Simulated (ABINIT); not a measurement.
# InS (Pnnm): G0W0 with ABINIT, start to end, part 2 of 3

Wanted: ground state, empty states, screening and self-energy for InS (Pnnm).

ABINIT 10.8.3; LDA and many-body steps on it, plane waves. Known limits of the many-body steps: not at the basis limit; no spin-orbit coupling; coarse k mesh.

So far. Step 2 (Ground state): The gap is indirect, with the least direct gap 0.79 eV higher.

The database entry behind the starting cell differs from later determinations by our own check (old, unrefined inner coordinates), so it need not match the best structure at ambient conditions.

## 3. Bands along the symmetry lines

Level of this step: DFT, LDA, plane waves, norm-conserving pseudopotentials (ABINIT).

The cheap functional maps the bands first; the places of the edges decide which points the dearer methods must see.

File run.abi:

```
acell 3*1.0 Angstrom
rprim 
  4.443000000000 0.000000000000 0.000000000000
  0.000000000000 10.642000000000 0.000000000000
  0.000000000000 0.000000000000 3.940000000000
ntypat 2
znucl 49 16
natom 8
typat 1 1 1 1 2 2 2 2
xred 
  0.125000000000 0.121000000000 0.000000000000
  0.875000000000 0.879000000000 0.000000000000
  0.625000000000 0.379000000000 0.500000000000
  0.375000000000 0.621000000000 0.500000000000
  0.995000000000 0.355000000000 0.000000000000
  0.005000000000 0.645000000000 0.000000000000
  0.495000000000 0.145000000000 0.500000000000
  0.505000000000 0.855000000000 0.500000000000
pp_dirpath "pseudos"
pseudos "In.upf, S.upf"
ecut 33
iscf -2
irdden 1
kptopt 0
nkpt 52
kpt 
  0.00000000 0.00000000 0.00000000
  0.12500000 0.00000000 0.00000000
  0.25000000 0.00000000 0.00000000
  0.37500000 0.00000000 0.00000000
  0.50000000 0.00000000 0.00000000
  0.50000000 0.12500000 0.00000000
  0.50000000 0.25000000 0.00000000
  0.50000000 0.37500000 0.00000000
  0.50000000 0.50000000 0.00000000
  0.37500000 0.50000000 0.00000000
  0.25000000 0.50000000 0.00000000
  0.12500000 0.50000000 0.00000000
  0.00000000 0.50000000 0.00000000
  0.00000000 0.37500000 0.00000000
  0.00000000 0.25000000 0.00000000
  0.00000000 0.12500000 0.00000000
  0.00000000 0.00000000 0.00000000
  0.00000000 0.00000000 0.12500000
  0.00000000 0.00000000 0.25000000
  0.00000000 0.00000000 0.37500000
  0.00000000 0.00000000 0.50000000
  0.12500000 0.00000000 0.50000000
  0.25000000 0.00000000 0.50000000
  0.37500000 0.00000000 0.50000000
  0.50000000 0.00000000 0.50000000
  0.50000000 0.12500000 0.50000000
  0.50000000 0.25000000 0.50000000
  0.50000000 0.37500000 0.50000000
  0.50000000 0.50000000 0.50000000
  0.37500000 0.50000000 0.50000000
  0.25000000 0.50000000 0.50000000
  0.12500000 0.50000000 0.50000000
  0.00000000 0.50000000 0.50000000
  0.00000000 0.37500000 0.50000000
  0.00000000 0.25000000 0.50000000
  0.00000000 0.12500000 0.50000000
  0.00000000 0.00000000 0.50000000
  0.50000000 0.00000000 0.00000000
  0.50000000 0.00000000 0.12500000
  0.50000000 0.00000000 0.25000000
  0.50000000 0.00000000 0.37500000
  0.50000000 0.00000000 0.50000000
  0.00000000 0.50000000 0.00000000
  0.00000000 0.50000000 0.12500000
  0.00000000 0.50000000 0.25000000
  0.00000000 0.50000000 0.37500000
  0.00000000 0.50000000 0.50000000
  0.50000000 0.50000000 0.00000000
  0.50000000 0.50000000 0.12500000
  0.50000000 0.50000000 0.25000000
  0.50000000 0.50000000 0.37500000
  0.50000000 0.50000000 0.50000000
istwfk *1
nband 61
nbdbuf 2
tolwfr 1e-08
nstep 40
prtwf 0
prtvol 0
indata_prefix "in"
outdata_prefix "out"
tmpdata_prefix "tmp"
```

Command:

```console
OMP_NUM_THREADS=1 mpirun -n 4 abinit run.abi > log
```

Numbers of over 12 decimals in the logs are rounded to 6 here.

Log:

```text
.Version 10.8.3 of ABINIT. v10.8.2 released Aug 2026.

 Symmetries : space group Pn n m (# 58); Bravais oP (primitive ortho.)
[... echo of the input left out ...]
== DATASET  1 ==================================================================
-   mpi_nproc: 4, omp_nthreads: 1 (-1 if OMP is not activated)

--- !DatasetInfo
iteration_state: {dtset: 1, }
dimensions: {natom: 8, nkpt: 52, mband: 61, nsppol: 1, nspinor: 1, nspden: 1, mpw: 11428, }
cutoff_energies: {ecut:  33.0, pawecutdg:  -1.0, }
electrons: {nelect:   1.08000000E+02, charge:   0.00000000E+00, occopt:   1.00000000E+00, tsmear:   1.00000000E-02, }

 Real(R)+Recip(G) space primitive vectors, cartesian coordinates (Bohr,Bohr^-1):
 R(1)=  8.3960532  0.0000000  0.0000000  G(1)=  0.1191036  0.0000000  0.0000000
 R(2)=  0.0000000 20.1104654  0.0000000  G(2)=  0.0000000  0.0497254  0.0000000
 R(3)=  0.0000000  0.0000000  7.4455209  G(3)=  0.0000000  0.0000000  0.1343089
 Unit cell volume ucvol=  1.2571653E+03 bohr^3
 Angles (23,13,12)=  9.00000000E+01  9.00000000E+01  9.00000000E+01 degrees

 getcut: wavevector=  0.0000  0.0000  0.0000  ngfft=  45 108  40
         ecut(hartree)=     33.000   => boxcut(ratio)=   2.02654

--- Pseudopotential description ------------------------------------------------
- In Generated using ONCVPSP code by D. R. Hamann
- 49.00000  21.00000  180309                  znucl, zion, pspdat
12 -1012 2 -1 1894                            pspcod,pspxc,lmax,lloc,mmax
     nproj     2     2     2
  pspatm : epsatm=   33.93291270
         --- l  ekb(1:nproj) -->
             0    8.377455   -0.565121
             1    2.447487   -1.211193
             2   -3.400789   -0.970230
 pspatm: atomic psp has been read  and splines computed

- S Generated using ONCVPSP code by D. R. Hamann
- 16.00000   6.00000  180309                  znucl, zion, pspdat
12 -1012 2 -1 1132                            pspcod,pspxc,lmax,lloc,mmax
     nproj     2     2     2
  pspatm : epsatm=    8.64647033
         --- l  ekb(1:nproj) -->
[...]
pspatm: atomic psp has been read  and splines computed

--------------------------------------------------------------------------------

================================================================================
 prteigrs : about to open file out_EIG
 Non-SCF case, kpt    1 (  0.00000  0.00000  0.00000), residuals and eigenvalues=
  3.38E-09  5.82E-09  5.53E-09  3.12E-09  9.83E-09  6.58E-09  7.63E-09  1.63E-09
  5.73E-09  9.34E-09  1.73E-09  2.42E-09  9.10E-09  1.87E-09  8.14E-09  7.12E-09
  8.07E-09  1.76E-09  3.31E-09  4.21E-09  3.04E-09  5.90E-09  4.12E-09  8.01E-09
[...]
6.80E-09  2.92E-09  3.67E-09  1.08E-08  1.20E-05
 -4.0240E+00 -4.0239E+00 -4.0239E+00 -4.0239E+00 -2.5027E+00 -2.5027E+00
 -2.5027E+00 -2.5027E+00 -2.5024E+00 -2.5024E+00 -2.5024E+00 -2.5024E+00
 -2.5011E+00 -2.5011E+00 -2.5003E+00 -2.5003E+00 -3.4314E-01 -3.4029E-01
[...]
2.2449E-01  2.2449E-01  3.3675E-01  3.3675E-01  3.4830E-01  3.4830E-01
  4.1031E-01

--- !ResultsGS
iteration_state: {dtset: 1, }
comment   : Summary of ground state results
lattice_vectors:
- [  8.3960532,   0.0000000,   0.0000000, ]
- [  0.0000000,  20.1104654,   0.0000000, ]
- [  0.0000000,   0.0000000,   7.4455209, ]
lattice_lengths: [   8.39605,   20.11047,    7.44552, ]
lattice_angles: [ 90.000,  90.000,  90.000, ] # degrees, (23, 13, 12)
lattice_volume:   1.2571653E+03
convergence: {deltae:  0.000E+00, res2:  0.000E+00, residm:  9.990E-09, diffor:  0.000E+00, }
etotal    :  -8.41780827E+02
entropy   :   0.00000000E+00
fermie    :   1.86750392E-01
cartesian_stress_tensor: null
pressure_GPa: null
xred      :
- [  1.2500E-01,   1.2100E-01,   0.0000E+00, In]
- [  8.7500E-01,   8.7900E-01,   0.0000E+00, In]
- [  6.2500E-01,   3.7900E-01,   5.0000E-01, In]
- [  3.7500E-01,   6.2100E-01,   5.0000E-01, In]
- [  9.9500E-01,   3.5500E-01,   0.0000E+00,  S]
- [  5.0000E-03,   6.4500E-01,   0.0000E+00,  S]
- [  4.9500E-01,   1.4500E-01,   5.0000E-01,  S]
- [  5.0500E-01,   8.5500E-01,   5.0000E-01,  S]
cartesian_forces: null
force_length_stats: {min: null, max: null, mean: null, }

 Integrated electronic density in atomic spheres:
 ------------------------------------------------
 Atom  Sphere_radius  Integrated_density
[...]
================================================================================

 ----iterations are completed or convergence reached----

 Mean square residual over all n,k,spin=   50.976E-10; max=  99.898E-10
 reduced coordinates (array xred) for    8 atoms
[...]
0.495000000000      0.145000000000      0.500000000000
       0.505000000000      0.855000000000      0.500000000000

 cartesian coordinates (angstrom) at end:
    1      0.555375     1.287682     0.000000
    2      3.887625     9.354318     0.000000
    3      2.776875     4.033318     1.970000
[...]
7      2.199285     1.543090     1.970000
    8      2.243715     9.098910     1.970000
 length scales=  1.889726125908  1.889726125908  1.889726125908 bohr
              =  1.000000000000  1.000000000000  1.000000000000 angstroms
 prteigrs : about to open file out_EIG
 Eigenvalues (hartree) for nkpt=  52  k points:
 kpt#   1, nband= 61, wtk=  1.00000, kpt=  0.0000  0.0000  0.0000 (reduced coord)
[...]
kpt#   2, nband= 61, wtk=  1.00000, kpt=  0.1250  0.0000  0.0000 (reduced coord)
[...]
kpt#   3, nband= 61, wtk=  1.00000, kpt=  0.2500  0.0000  0.0000 (reduced coord)
[...]
kpt#  51, nband= 61, wtk=  1.00000, kpt=  0.5000  0.5000  0.3750 (reduced coord)
[...]
0.34121    0.34121    0.34207    0.34207    0.41420
 kpt#  52, nband= 61, wtk=  1.00000, kpt=  0.5000  0.5000  0.5000 (reduced coord)
[...]
-0.01441   -0.01441   -0.01154   -0.01154    0.04576    0.04576    0.05402    0.05402
   0.08956    0.08956    0.09038    0.09038    0.15473    0.15473    0.22449    0.22449
   0.33675    0.33675    0.34830    0.34830    0.41031

== END DATASET(S) ==============================================================
================================================================================

 -outvars: echo values of variables after computation  --------
            nband          61
             nkpt          52
          spgroup          58
 [... the other variables as echoed above ...]

 Calculation completed.
```

The job ended after 4.2 min (4 MPI ranks of Arm Neoverse V1, shared host; peak memory 0.89 GiB; 17 min of CPU time).

Numbers from this step:

| Quantity | Value |
| --- | --- |
| gap | 0.5502 eV |
| k of the valence top | 0.375, 0, 0 |
| k of the conduction bottom | 0, 0.375, 0 |
| least direct gap | 1.364 eV |

The gap is 0.550 eV, −0.477 eV from the run before at this level.

Electronic bands along the path, in eV, zero at the top of the highest filled band:

```csv
point,band 51,band 52,band 53,band 54,band 55,band 56,band 57,band 58
Γ,-1.87,-1.38,-1.26,-1.03,1.08,2.23,2.99,3.26
halfway,-1.31,-1.27,-1.18,-0.53,1.76,2.20,2.71,3.02
X,-0.85,-0.85,-0.36,-0.36,1.69,1.69,2.92,2.92
halfway,-1.17,-1.17,-0.27,-0.27,1.66,1.66,2.87,2.87
S,-1.60,-1.60,-0.21,-0.21,1.60,1.60,2.94,2.94
halfway,-1.46,-1.46,-0.61,-0.61,1.36,1.36,2.76,2.76
Y,-1.50,-1.50,-1.18,-1.18,0.87,0.87,3.37,3.37
halfway,-1.73,-1.45,-1.32,-0.78,0.59,1.76,3.17,3.65
Γ,-1.87,-1.38,-1.26,-1.03,1.08,2.23,2.99,3.26
halfway,-1.55,-1.31,-1.25,-1.06,2.10,2.32,2.53,3.28
Z,-1.18,-1.18,-0.98,-0.98,1.79,1.79,2.65,2.65
halfway,-1.97,-1.97,-1.35,-1.35,2.24,2.24,2.74,2.74
U,-2.69,-2.69,-2.06,-2.06,1.94,1.94,3.69,3.69
halfway,-2.52,-2.52,-1.62,-1.62,1.40,1.40,3.77,3.77
R,-2.83,-2.83,-1.08,-1.08,0.81,0.81,3.87,3.87
halfway,-1.83,-1.83,-1.17,-1.17,1.36,1.36,3.08,3.08
T,-1.40,-1.40,-0.94,-0.94,1.74,1.74,2.59,2.59
halfway,-1.28,-1.28,-0.96,-0.96,1.79,1.79,2.57,2.57
Z,-1.18,-1.18,-0.98,-0.98,1.79,1.79,2.65,2.65
jump to X,-0.85,-0.85,-0.36,-0.36,1.69,1.69,2.92,2.92
halfway,-1.51,-1.51,-0.98,-0.98,2.22,2.22,3.29,3.29
U,-2.69,-2.69,-2.06,-2.06,1.94,1.94,3.69,3.69
jump to Y,-1.50,-1.50,-1.18,-1.18,0.87,0.87,3.37,3.37
halfway,-1.68,-1.68,-0.81,-0.81,1.43,1.43,3.09,3.09
T,-1.40,-1.40,-0.94,-0.94,1.74,1.74,2.59,2.59
jump to S,-1.60,-1.60,-0.21,-0.21,1.60,1.60,2.94,2.94
```

## 4. Empty states on the mesh, 4×1×4 mesh, 169 bands

The sums over transitions need many empty states on a uniform mesh; this step solves for them.

File run.abi:

```
acell 3*1.0 Angstrom
rprim 
  4.443000000000 0.000000000000 0.000000000000
  0.000000000000 10.642000000000 0.000000000000
  0.000000000000 0.000000000000 3.940000000000
ntypat 2
znucl 49 16
natom 8
typat 1 1 1 1 2 2 2 2
xred 
  0.125000000000 0.121000000000 0.000000000000
  0.875000000000 0.879000000000 0.000000000000
  0.625000000000 0.379000000000 0.500000000000
  0.375000000000 0.621000000000 0.500000000000
  0.995000000000 0.355000000000 0.000000000000
  0.005000000000 0.645000000000 0.000000000000
  0.495000000000 0.145000000000 0.500000000000
  0.505000000000 0.855000000000 0.500000000000
pp_dirpath "pseudos"
pseudos "In.upf, S.upf"
ecut 33
ngkpt 4 1 4
nshiftk 1
shiftk 0 0 0
kptopt 1
chksymbreak 0
iscf -2
irdden 1
istwfk *1
nband 169
nbdbuf 14
tolwfr 1e-09
nstep 60
prtvol 0
indata_prefix "in"
outdata_prefix "out"
tmpdata_prefix "tmp"
```

Log:

```text
.Version 10.8.3 of ABINIT. v10.8.2 released Aug 2026.

 Symmetries : space group Pn n m (# 58); Bravais oP (primitive ortho.)
[... echo of the input left out ...]
== DATASET  1 ==================================================================
-   mpi_nproc: 4, omp_nthreads: 1 (-1 if OMP is not activated)

--- !DatasetInfo
iteration_state: {dtset: 1, }
dimensions: {natom: 8, nkpt: 9, mband: 169, nsppol: 1, nspinor: 1, nspden: 1, mpw: 11428, }
cutoff_energies: {ecut:  33.0, pawecutdg:  -1.0, }
electrons: {nelect:   1.08000000E+02, charge:   0.00000000E+00, occopt:   1.00000000E+00, tsmear:   1.00000000E-02, }

 Real(R)+Recip(G) space primitive vectors, cartesian coordinates (Bohr,Bohr^-1):
 R(1)=  8.3960532  0.0000000  0.0000000  G(1)=  0.1191036  0.0000000  0.0000000
 R(2)=  0.0000000 20.1104654  0.0000000  G(2)=  0.0000000  0.0497254  0.0000000
 R(3)=  0.0000000  0.0000000  7.4455209  G(3)=  0.0000000  0.0000000  0.1343089
 Unit cell volume ucvol=  1.2571653E+03 bohr^3
 Angles (23,13,12)=  9.00000000E+01  9.00000000E+01  9.00000000E+01 degrees

 getcut: wavevector=  0.0000  0.0000  0.0000  ngfft=  45 108  40
         ecut(hartree)=     33.000   => boxcut(ratio)=   2.02654

--- Pseudopotential description ------------------------------------------------
- In Generated using ONCVPSP code by D. R. Hamann
- 49.00000  21.00000  180309                  znucl, zion, pspdat
12 -1012 2 -1 1894                            pspcod,pspxc,lmax,lloc,mmax
     nproj     2     2     2
  pspatm : epsatm=   33.93291270
         --- l  ekb(1:nproj) -->
             0    8.377455   -0.565121
             1    2.447487   -1.211193
             2   -3.400789   -0.970230
 pspatm: atomic psp has been read  and splines computed

- S Generated using ONCVPSP code by D. R. Hamann
- 16.00000   6.00000  180309                  znucl, zion, pspdat
12 -1012 2 -1 1132                            pspcod,pspxc,lmax,lloc,mmax
     nproj     2     2     2
  pspatm : epsatm=    8.64647033
         --- l  ekb(1:nproj) -->
[...]
pspatm: atomic psp has been read  and splines computed

--------------------------------------------------------------------------------

================================================================================
 prteigrs : about to open file out_EIG
 Non-SCF case, kpt    1 (  0.00000  0.00000  0.00000), residuals and eigenvalues=
  4.76E-10  5.67E-10  5.04E-10  4.73E-10  6.41E-10  9.05E-10  7.44E-10  8.62E-10
  8.73E-10  1.24E-10  8.37E-10  7.36E-10  2.16E-10  9.47E-10  9.15E-10  2.33E-10
  2.67E-10  3.07E-10  4.85E-10  2.36E-10  4.32E-10  3.18E-10  3.12E-10  3.24E-10
[...]
5.86E-04
 -4.0240E+00 -4.0239E+00 -4.0239E+00 -4.0239E+00 -2.5027E+00 -2.5027E+00
 -2.5027E+00 -2.5027E+00 -2.5024E+00 -2.5024E+00 -2.5024E+00 -2.5024E+00
 -2.5011E+00 -2.5011E+00 -2.5003E+00 -2.5003E+00 -3.4314E-01 -3.4029E-01
[...]
1.4321E+00  1.4372E+00  1.4373E+00  1.4402E+00  1.4505E+00  1.4590E+00
  1.4644E+00  1.4806E+00  1.4879E+00  1.4883E+00  1.4919E+00  1.4980E+00
  1.5009E+00
 prteigrs : prtvol=0 or 1, do not print more k-points.

--- !ResultsGS
iteration_state: {dtset: 1, }
comment   : Summary of ground state results
lattice_vectors:
- [  8.3960532,   0.0000000,   0.0000000, ]
- [  0.0000000,  20.1104654,   0.0000000, ]
- [  0.0000000,   0.0000000,   7.4455209, ]
lattice_lengths: [   8.39605,   20.11047,    7.44552, ]
lattice_angles: [ 90.000,  90.000,  90.000, ] # degrees, (23, 13, 12)
lattice_volume:   1.2571653E+03
convergence: {deltae:  0.000E+00, res2:  0.000E+00, residm:  9.993E-10, diffor:  0.000E+00, }
etotal    :  -8.41780827E+02
entropy   :   0.00000000E+00
fermie    :   1.86750392E-01
cartesian_stress_tensor: null
pressure_GPa: null
xred      :
- [  1.2500E-01,   1.2100E-01,   0.0000E+00, In]
- [  8.7500E-01,   8.7900E-01,   0.0000E+00, In]
- [  6.2500E-01,   3.7900E-01,   5.0000E-01, In]
- [  3.7500E-01,   6.2100E-01,   5.0000E-01, In]
- [  9.9500E-01,   3.5500E-01,   0.0000E+00,  S]
- [  5.0000E-03,   6.4500E-01,   0.0000E+00,  S]
- [  4.9500E-01,   1.4500E-01,   5.0000E-01,  S]
- [  5.0500E-01,   8.5500E-01,   5.0000E-01,  S]
cartesian_forces: null
force_length_stats: {min: null, max: null, mean: null, }

 Integrated electronic density in atomic spheres:
 ------------------------------------------------
 Atom  Sphere_radius  Integrated_density
[...]
================================================================================

 ----iterations are completed or convergence reached----

 Mean square residual over all n,k,spin=   45.171E-11; max=  99.930E-11
 reduced coordinates (array xred) for    8 atoms
[...]
0.495000000000      0.145000000000      0.500000000000
       0.505000000000      0.855000000000      0.500000000000

 cartesian coordinates (angstrom) at end:
    1      0.555375     1.287682     0.000000
    2      3.887625     9.354318     0.000000
    3      2.776875     4.033318     1.970000
[...]
7      2.199285     1.543090     1.970000
    8      2.243715     9.098910     1.970000
 length scales=  1.889726125908  1.889726125908  1.889726125908 bohr
              =  1.000000000000  1.000000000000  1.000000000000 angstroms
 prteigrs : about to open file out_EIG
 Eigenvalues (hartree) for nkpt=   9  k points:
 kpt#   1, nband=169, wtk=  0.06250, kpt=  0.0000  0.0000  0.0000 (reduced coord)
[...]
1.37468    1.38113    1.41123    1.42471    1.43208    1.43723    1.43730    1.44025
   1.45048    1.45901    1.46445    1.48060    1.48789    1.48827    1.49191    1.49798
   1.50089
 prteigrs : prtvol=0 or 1, do not print more k-points.

== END DATASET(S) ==============================================================
================================================================================

 -outvars: echo values of variables after computation  --------
            nband         169
             nkpt           9
          spgroup          58
 [... the other variables as echoed above ...]

 Calculation completed.
```

The job ended after 4 min (4 MPI ranks; peak memory 0.64 GiB; 16 min of CPU time).

This step gave:

```yaml
gap: 1.442 eV
k_of_the_valence_top: 0.5, 0, 0
k_of_the_conduction_bottom: 0, 0, 0
least_direct_gap: 2.052 eV
k_points_computed: 9
lowest_point_of_the_top_converged_band_above_the_valence_top: 31.64 eV
```

On this mesh the gap is 1.442 eV. The earlier step found 1.027 eV, so this mesh misses an edge.

(Part 2 of 3 ends here.)

[Paths, hosts, dates, memory and timing lines, banners, echoed tables and standing remarks are left out of the program output.]

[Logs are printed without paths, hosts, clocks, repeated set-up lines and the standing remarks that a program may print on its own settings, such as how far it seeks lower states.]

[Runs of the session that timed out or met a known fault of the program may be left out.]

[Hosts, paths, dates, database ids (printed as entryN), source tags and the programs' standing remarks are cut or masked in the printed files.]

[G0W0 gaps are taken among the corrected bands and points alone; a level outside them can change the order at an edge.]

[Where the unnamed code stands beside ABINIT at settings called matched, ABINIT's density can come from a denser mesh and the files from another edition; pairs whose starting gaps differed by over 0.03 eV were left out, so agreement reads better than it is.]
